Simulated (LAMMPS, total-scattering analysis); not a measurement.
## Which pattern belongs to which temperature?

Mg34Si66 (Mg 34.2, Si 65.8 atom %) was run from a melt by classical molecular dynamics (LAMMPS) with the MEAM Al-Si-Mg-Cu-Fe potential (Jelinek et al., Phys. Rev. B 85, 245102 (2012)), 400 atoms, and sampled at 300, 1050 and 1820 K. S(Q) is the Faber–Ziman total, Σ ci cj fi fj (Sij − 1)/⟨f⟩² + 1. Below 4 Å⁻¹ the partials are summed on the cell's own reciprocal vectors (from 0.29 Å⁻¹) and folded with a Gaussian of σ = 0.07 Å⁻¹; above it they are transforms of g(r) out to 10.6 Å, tapered over the last 40 %. X-rays take neutral-atom form factors, neutrons coherent lengths (Mg 5.375, Si 4.15071 fm). G(r) = 4πrρ₀[g(r) − 1] carries the resolution of a Lorch-windowed transform up to 20 Å⁻¹. The patterns are simulated, not measured. The potential was fitted to crystals; liquid densities are rough.

X-ray S(Q):

| Q (Å⁻¹) | A | B | C |
| --- | --- | --- | --- |
| 1.00 | 0.08 | 0.20 | 0.10 |
| 1.25 | 0.10 | 0.21 | 0.13 |
| 1.50 | 0.14 | 0.24 | 0.16 |
| 1.75 | 0.21 | 0.40 | 0.26 |
| 2.00 | 0.48 | 0.70 | 0.54 |
| 2.25 | 0.87 | 1.05 | 0.95 |
| 2.50 | 1.40 | 1.38 | 1.49 |
| 2.75 | 1.97 | 1.47 | 1.79 |
| 3.00 | 1.67 | 1.32 | 1.47 |
| 3.25 | 0.97 | 1.07 | 0.99 |
| 3.50 | 0.65 | 0.90 | 0.72 |
| 3.75 | 0.58 | 0.79 | 0.65 |
| 4.00 | 0.61 | 0.78 | 0.68 |
| 4.25 | 0.72 | 0.85 | 0.81 |
| 4.50 | 1.02 | 0.97 | 1.04 |
| 4.75 | 1.31 | 1.09 | 1.22 |
| 5.00 | 1.38 | 1.14 | 1.26 |
| 5.25 | 1.22 | 1.12 | 1.16 |
| 5.50 | 1.01 | 1.06 | 1.02 |
| 5.75 | 0.88 | 1.00 | 0.92 |
| 6.00 | 0.81 | 0.94 | 0.87 |
| 6.25 | 0.80 | 0.93 | 0.87 |
| 6.50 | 0.87 | 0.94 | 0.92 |
| 6.75 | 1.02 | 0.97 | 1.01 |
| 7.00 | 1.15 | 1.00 | 1.08 |
| 7.25 | 1.16 | 1.03 | 1.09 |
| 7.50 | 1.10 | 1.04 | 1.06 |
| 7.75 | 1.01 | 1.03 | 1.02 |
| 8.00 | 0.94 | 1.02 | 0.98 |

Maxima of the X-ray G(r), r in Å (Å⁻²): A: 2.83 (3.7), 5.37 (0.5), 7.31 (0.2); B: 2.73 (1.4), 5.39 (0.1); C: 2.83 (2.5), 5.37 (0.3), 7.36 (0.1).

**Question.** Match A to C with the temperatures and say which state each is in.

The highest of the first maxima of G(r) sinks as thermal motion grows: A 3.66, C 2.51, B 1.43. The oscillations beyond 6 Å have r.m.s. A 0.19, C 0.11, B 0.03 Å⁻².

| pattern | T (K) | state | density (g/cm³) | largest m.s.d. (Å²) | Q6 |
| --- | --- | --- | --- | --- | --- |
| A | 300 | rigid | 2.158 | 0.14 | 0.04 |
| C | 1050 | liquid | 2.071 | 5.56 | 0.04 |
| B | 1820 | liquid | 1.819 | 50.87 | 0.03 |

Q6 is the global bond-order parameter: in a liquid or glass it falls as one over the root of the number of bonds (a few hundredths in 600 atoms, up to 0.15 in 64), and in a crystal it lies between about 0.1 and 0.65 by structure.

Measured cost of a run of the study that this comes from (LAMMPS, dynamics of 29505 steps in all, Mg137Si263, 400 atoms): 83 s on 1 thread of AMD EPYC 7R43 (Zen 3), shared host.
